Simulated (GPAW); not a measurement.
# Near-edge structure at the O K edge of BaO (P6_3/mmc), part 2 of 2

Aim: the near-edge shape at the O K edge of BaO (P6_3/mmc), and what the core hole does to it.

GPAW 26.7.0; X-ray absorption from dipole matrix elements to empty bands, plane-wave PAW LDA.

So far. Step 5 (Spectrum with FCH, O atom 3): The hole costs E(hole) − E(ground) = 524.02 eV, and the lowest empty level of the hole cell on the spectrum's mesh lies at 9.29 eV, which puts the zero at 533.31 eV. One term is added: -8.83 eV, since the hole is spin-paired here and a spin-polarised one costs that much less in the free atom (computed apart). The photon energy is then 524.48 eV.

## 8. Spectrum with FCH, O atom 3

A smaller cell brings the holes closer; here they are 3.8 Å apart.

Changed against the first core-hole run: supercell atoms from 12 to 4; the field's mesh follows (3×3×3 to 5×5×3).

xas.py reads:

```python
import numpy as np
from ase import Atoms
from ase.parallel import parprint, paropen
from gpaw import GPAW, PW, FermiDirac, Mixer, MixerDif, setup_paths
from gpaw.test import gen
setup_paths.insert(0, '.')
gen('O', name='fch1s', xcname='LDA', corehole=(1, 0, 1), write_xml=True)
from gpaw.mpi import world
world.barrier()

atoms = Atoms('Ba2O2',
    cell=[[1.90931673, -3.30703359, 0],
     [-1.90931673, -3.30703359, 0],
     [0, 0, -6.65419919]],
    scaled_positions=[[0.33333333, 0.33333333, 0.25],
     [0.66666667, 0.66666667, 0.75],
     [0, 0, 0],
     [0, 0, 0.5]],
    pbc=True)
atoms.calc = calc = GPAW(legacy_gpaw=True, mode=PW(500), xc='LDA', setups={2: 'fch1s'},
    kpts={'size': (5, 5, 3), 'gamma': True}, occupations=FermiDirac(0.02),
    charge=0, mixer=Mixer(0.1, 5, 50), maxiter=150,
    convergence={'density': 0.0001}, txt='scf.txt')
energy = atoms.get_potential_energy() + calc.get_reference_energy()
ef = calc.get_fermi_level()
out = dict(energy=energy, fermi=ef, forces=atoms.get_forces().tolist())
parprint(f'all-electron energy {energy:.4f} eV, Fermi level {ef:.4f} eV')
ev = np.array([[calc.get_eigenvalues(k, s) for k in range(len(calc.get_ibz_k_points()))] for s in range(calc.get_number_of_spins())])
out['homo'], out['lumo'], out['counts'] = ev[ev < ef].max(), ev[ev > ef].min(), sorted(set((ev < ef).sum((0, 2)).tolist()))
out['filled'] = (ev[:, 0] < ef).sum(1).tolist()

from ase.units import Ha
from gpaw.xas import dipole_matrix_elements
nb = int(calc.get_number_of_electrons() / 2) + 53
top, nb = nb, nb + 8 + nb // 12
nscf = calc.fixed_density(kpts={'size': (6, 6, 3), 'gamma': True}, nbands=nb,
    convergence={'bands': top, 'eigenstates': 1e-5}, maxiter=60, txt='nscf.txt')
cell = atoms.cell.array
ops = [cell.T @ U.T @ np.linalg.inv(cell.T) for U in nscf.wfs.kd.symmetry.op_scc]
filled = [16]  # bands filled in the ground state, by spin
E = np.arange(-6, 34, 0.1)
fwhm = np.interp(E, [4, 25], [0.9, 3.5])
Y, X, zero, highest = 0, 0, 1e9, 1e9
for spin in range(nscf.get_number_of_spins()):
    wfs = nscf.wfs
    A = dipole_matrix_elements(wfs.setups[2])
    eps = np.zeros((wfs.kd.nibzkpts, nb))
    d = np.zeros((3, A.shape[1], wfs.kd.nibzkpts, nb), complex)
    for kpt in wfs.kpt_u:
        if kpt.s == spin and 2 in kpt.P_ani:
            eps[kpt.k] = kpt.eps_n * Ha
            d[:, :, kpt.k] = (kpt.weight * wfs.nspins / 2) ** 0.5 * np.inner(A, kpt.P_ani[2])
    world.sum(eps)
    world.sum(d)
    T = np.einsum('amkn,bmkn->abkn', d, d.conj()).real
    T = sum(np.einsum('ai,ijkn,bj->abkn', R, T, R) for R in ops) / len(ops)
    empty = np.ones_like(eps, bool) & (np.arange(nb) >= filled[spin])
    zero, highest = min(zero, eps[empty].min()), min(highest, eps[:, top - 1].min())
    lines = [(eps, T, empty)] if spin == 0 else lines + [(eps, T, empty)]
for eps, T, empty in lines:
    f = np.einsum('aakn->akn', T).reshape(3, -1)
    x = eps.ravel() - zero
    w = np.interp(x, E, fwhm) / 2.35482
    g = np.exp(-0.5 * ((E[:, None] - x) / w) ** 2) / (w * (2 * np.pi) ** 0.5)
    Y = Y + (f * empty.ravel()) @ g.T
    X = X + (f * ~empty.ravel()) @ g.T
out.update(E=E.round(2).tolist(), xas=Y.tolist(), xes=X.tolist(), zero=zero, valid=highest - zero, nk=len(eps), nb=nb)
for i in range(0, len(E), 10):
    parprint(f'{E[i]:7.2f}', *(f'{v:10.3e}' for v in Y[:, i]))
import json
with paropen('out.json', 'w') as f:
    json.dump(out, f)
```

Command:

```bash
$ OMP_NUM_THREADS=1 mpirun -n 4 gpaw python xas.py
```

Run time: 23 s. Hardware: 4 MPI ranks of Arm Neoverse V2, shared host; peak memory 0.24 GiB; 92 s of CPU time.

These settings depart from the first run's and aren't meant as converged.

Against the first run the r.m.s. difference is 15 %. Another feature, at 4.8 eV (2.02), becomes the highest below 16 eV; the one at 2.4 eV (1.96) is now at 2.0 eV (1.93).

| E (eV) | first run | this run |
| --- | --- | --- |
| -2.0 | 0.00 | 0.00 |
| -0.5 | 0.00 | 0.00 |
| 1.0 | 0.51 | 0.56 |
| 2.5 | 1.94 | 1.23 |
| 4.0 | 1.73 | 1.86 |
| 5.5 | 1.42 | 1.50 |
| 7.0 | 0.78 | 0.69 |
| 8.5 | 0.61 | 0.67 |
| 10.0 | 0.90 | 0.94 |
| 11.5 | 0.90 | 0.78 |
| 13.0 | 0.95 | 1.03 |
| 14.5 | 1.05 | 1.10 |
| 16.0 | 0.91 | 0.92 |
| 17.5 | 0.84 | 0.81 |
| 19.0 | 0.73 | 0.74 |
| 20.5 | 0.98 | 0.95 |
| 22.0 | 1.02 | 0.98 |
| 23.5 | 0.82 | 0.85 |
| 25.0 | 0.72 | 0.74 |
| 26.5 | 0.72 | 0.68 |
| 28.0 | 0.77 | 0.75 |
| 29.5 | 0.79 | 0.82 |

## 9. Spectrum with FCH, O atom 3

A test of how far the result depends on this setting.

Changed against the first core-hole run: broadening from Gaussian full width 0.9 eV up to 4 eV, rising linearly to 3.5 eV at 25 eV to Gaussian full width 0.5 eV up to 4 eV, rising linearly to 1.5 eV at 25 eV.

xas.py: that of step 8 with these lines changed.

```diff
@@ -10,13 +10,21 @@
 
-atoms = Atoms('Ba2O2',
-    cell=[[1.90931673, -3.30703359, 0],
-     [-1.90931673, -3.30703359, 0],
-     [0, 0, -6.65419919]],
-    scaled_positions=[[0.33333333, 0.33333333, 0.25],
-     [0.66666667, 0.66666667, 0.75],
+atoms = Atoms('Ba6O6',
+    cell=[[0, 6.61406717, 0],
+     [-5.72795019, 3.30703359, 0],
+     [0, 0, 6.65419919]],
+    scaled_positions=[[0.33333333, 0.66666667, 0.75],
+     [0.66666667, 0, 0.75],
+     [0, 0.33333333, 0.75],
+     [0.33333333, 0, 0.25],
+     [0.66666667, 0.33333333, 0.25],
+     [0, 0.66666667, 0.25],
      [0, 0, 0],
-     [0, 0, 0.5]],
+     [0.33333333, 0.33333333, 0],
+     [0.66666667, 0.66666667, 0],
+     [0, 0, 0.5],
+     [0.33333333, 0.33333333, 0.5],
+     [0.66666667, 0.66666667, 0.5]],
     pbc=True)
-atoms.calc = calc = GPAW(legacy_gpaw=True, mode=PW(500), xc='LDA', setups={2: 'fch1s'},
-    kpts={'size': (5, 5, 3), 'gamma': True}, occupations=FermiDirac(0.02),
+atoms.calc = calc = GPAW(legacy_gpaw=True, mode=PW(500), xc='LDA', setups={6: 'fch1s'},
+    kpts={'size': (3, 3, 3), 'gamma': True}, occupations=FermiDirac(0.02),
     charge=0, mixer=Mixer(0.1, 5, 50), maxiter=150,
@@ -33,5 +41,5 @@
 from gpaw.xas import dipole_matrix_elements
-nb = int(calc.get_number_of_electrons() / 2) + 53
+nb = int(calc.get_number_of_electrons() / 2) + 153
 top, nb = nb, nb + 8 + nb // 12
-nscf = calc.fixed_density(kpts={'size': (6, 6, 3), 'gamma': True}, nbands=nb,
+nscf = calc.fixed_density(kpts={'size': (4, 4, 3), 'gamma': True}, nbands=nb,
     convergence={'bands': top, 'eigenstates': 1e-5}, maxiter=60, txt='nscf.txt')
@@ -39,5 +47,5 @@
 ops = [cell.T @ U.T @ np.linalg.inv(cell.T) for U in nscf.wfs.kd.symmetry.op_scc]
-filled = [16]  # bands filled in the ground state, by spin
+filled = [48]  # bands filled in the ground state, by spin
 E = np.arange(-6, 34, 0.1)
-fwhm = np.interp(E, [4, 25], [0.9, 3.5])
+fwhm = np.interp(E, [4, 25], [0.5, 1.5])
 Y, X, zero, highest = 0, 0, 1e9, 1e9
@@ -45,3 +53,3 @@
     wfs = nscf.wfs
-    A = dipole_matrix_elements(wfs.setups[2])
+    A = dipole_matrix_elements(wfs.setups[6])
     eps = np.zeros((wfs.kd.nibzkpts, nb))
@@ -49,5 +57,5 @@
     for kpt in wfs.kpt_u:
-        if kpt.s == spin and 2 in kpt.P_ani:
+        if kpt.s == spin and 6 in kpt.P_ani:
             eps[kpt.k] = kpt.eps_n * Ha
-            d[:, :, kpt.k] = (kpt.weight * wfs.nspins / 2) ** 0.5 * np.inner(A, kpt.P_ani[2])
+            d[:, :, kpt.k] = (kpt.weight * wfs.nspins / 2) ** 0.5 * np.inner(A, kpt.P_ani[6])
     world.sum(eps)
```

It took 5.4 min on 4 MPI ranks; peak memory 0.57 GiB; 22 min of CPU time.

| E (eV) | first run | this run |
| --- | --- | --- |
| -2.0 | 0.00 | 0.00 |
| -1.0 | 0.00 | 0.00 |
| 0.0 | 0.03 | 0.00 |
| 1.0 | 0.51 | 0.53 |
| 2.0 | 1.75 | 1.95 |
| 3.0 | 1.61 | 1.42 |
| 4.0 | 1.73 | 1.72 |
| 5.0 | 1.67 | 1.54 |
| 6.0 | 1.12 | 1.01 |
| 7.0 | 0.78 | 0.86 |
| 8.0 | 0.54 | 0.37 |
| 9.0 | 0.75 | 0.85 |
| 10.0 | 0.90 | 0.90 |
| 11.0 | 0.93 | 1.00 |
| 12.0 | 0.86 | 0.83 |
| 13.0 | 0.95 | 0.82 |
| 14.0 | 1.09 | 1.44 |
| 15.0 | 0.97 | 0.78 |
| 16.0 | 0.91 | 0.91 |
| 17.0 | 0.91 | 1.10 |
| 18.0 | 0.77 | 0.66 |
| 19.0 | 0.73 | 0.54 |
| 20.0 | 0.89 | 0.90 |
| 21.0 | 1.03 | 1.23 |
| 22.0 | 1.02 | 1.18 |
| 23.0 | 0.89 | 0.79 |
| 24.0 | 0.77 | 0.77 |
| 25.0 | 0.72 | 0.72 |
| 26.0 | 0.71 | 0.71 |
| 27.0 | 0.73 | 0.67 |
| 28.0 | 0.77 | 0.83 |
| 29.0 | 0.79 | 0.85 |
| 30.0 | 0.77 | 0.85 |

The scaled spectrum changes by 14 % r.m.s. The highest intensity below 16 eV goes from 2.4 eV (1.96) to 2.5 eV (2.27).

The photon energy of the zero moves by +0.00 eV.

## 10. With and without the hole

Both curves are counted from their own zero, so only the shift of weight within the empty states shows.

| E (eV) | no hole | FCH |
| --- | --- | --- |
| -2.0 | 0.00 | 0.00 |
| -1.0 | 0.00 | 0.00 |
| 0.0 | 0.03 | 0.03 |
| 1.0 | 0.42 | 0.51 |
| 2.0 | 1.24 | 1.75 |
| 3.0 | 1.59 | 1.61 |
| 4.0 | 1.61 | 1.73 |
| 5.0 | 2.06 | 1.67 |
| 6.0 | 1.68 | 1.12 |
| 7.0 | 1.20 | 0.78 |
| 8.0 | 0.62 | 0.54 |
| 9.0 | 0.75 | 0.75 |
| 10.0 | 0.88 | 0.90 |
| 11.0 | 0.91 | 0.93 |
| 12.0 | 0.75 | 0.86 |
| 13.0 | 0.77 | 0.95 |
| 14.0 | 1.01 | 1.09 |
| 15.0 | 1.02 | 0.97 |
| 16.0 | 0.88 | 0.91 |
| 17.0 | 0.81 | 0.91 |
| 18.0 | 0.72 | 0.77 |
| 19.0 | 0.65 | 0.73 |
| 20.0 | 0.71 | 0.89 |
| 21.0 | 0.84 | 1.03 |
| 22.0 | 0.90 | 1.02 |
| 23.0 | 0.86 | 0.89 |
| 24.0 | 0.78 | 0.77 |
| 25.0 | 0.70 | 0.72 |
| 26.0 | 0.63 | 0.71 |
| 27.0 | 0.60 | 0.73 |
| 28.0 | 0.63 | 0.77 |
| 29.0 | 0.68 | 0.79 |
| 30.0 | 0.70 | 0.77 |

With each curve scaled to its own mean, the area from −2 to 6 eV with the hole is 7.9 against 7.8, and the centre of weight from −1 to 20 eV moves by +0.2 eV (first and strongest maxima below 20 eV: 2.8 eV (1.61), 5.2 eV (2.10) and 14.5 eV (1.06) without the hole, 2.4 eV (1.96), 4.5 eV (1.81) and 14.0 eV (1.09) with it); the shape changes all the same, by 20 % r.m.s.

## 11. Summary of results

| Property | Result |
| --- | --- |
| absorber and edge | O K, atom 3 of the ground-state input (counted from 1) |
| surroundings | 6 Ba at 2.76 Å (octahedral, site symmetry -3m) |
| highest intensity below 16 eV | 2.4 eV above the zero, height 1.96 |
| photon energy of the zero, with the added terms | 524.5 eV (raw 533.3 eV; LDA puts this hole about 4 eV below PBE, itself good to a few eV) |

In words: The O K edge of atom 3, with 6 Ba at 2.76 Å (octahedral, site symmetry -3m), has its highest intensity of the first 16 eV at 2.4 eV above the zero, near 527 eV in photon energy (LDA puts this hole about 4 eV below PBE, itself good to a few eV), 2.0 times the mean level of the first 20 eV (Gaussian full width 0.9 eV up to 4 eV, rising linearly to 3.5 eV at 25 eV). With each curve scaled to its own mean, the area from −2 to 6 eV with the hole is 7.9 against 7.8, and the centre of weight from −1 to 20 eV moves by +0.2 eV (first and strongest maxima below 20 eV: 2.8 eV (1.61), 5.2 eV (2.10) and 14.5 eV (1.06) without the hole, 2.4 eV (1.96), 4.5 eV (1.81) and 14.0 eV (1.09) with it); the shape changes all the same, by 20 % r.m.s. Changing the core hole from full to half alters the shape by 11 % r.m.s., a modest effect on the whole, though the highest intensity moves to 4.8 eV. A cell with holes 3.8 Å apart changes the curve by 15 % r.m.s. (13 % after the best shift). Changing the broadening from Gaussian full width 0.9 eV up to 4 eV, rising linearly to 3.5 eV at 25 eV to Gaussian full width 0.5 eV up to 4 eV, rising linearly to 1.5 eV at 25 eV alters the shape by 14 % r.m.s., a modest effect on the whole. At the O K edge of atom 3 polarisation matters most near 2.5 eV, where the curves differ by 1.8 on this scale. The mesh is coarse (0.31 Å⁻¹ between points), so small maxima may be mesh ripples. The structure is a computed Materials Project entry and may be a hypothetical form.

[Logs are printed without paths, hosts, clocks, repeated set-up lines and the standing remarks that a program may print on its own settings, such as how far it seeks lower states.]

[Hosts, paths, dates, database ids (printed as entryN), source tags and the programs' standing remarks are cut or masked in the printed files.]

[Lists of maxima count a maximum above −3 eV only where it reaches 4 % of the highest in the window and stands out from its surroundings by 2 % of it (1.5 % where it reaches 55 %); shoulders and weaker maxima are passed over, and of the rest the first, up to two pre-edge ones and the few strongest are named.]
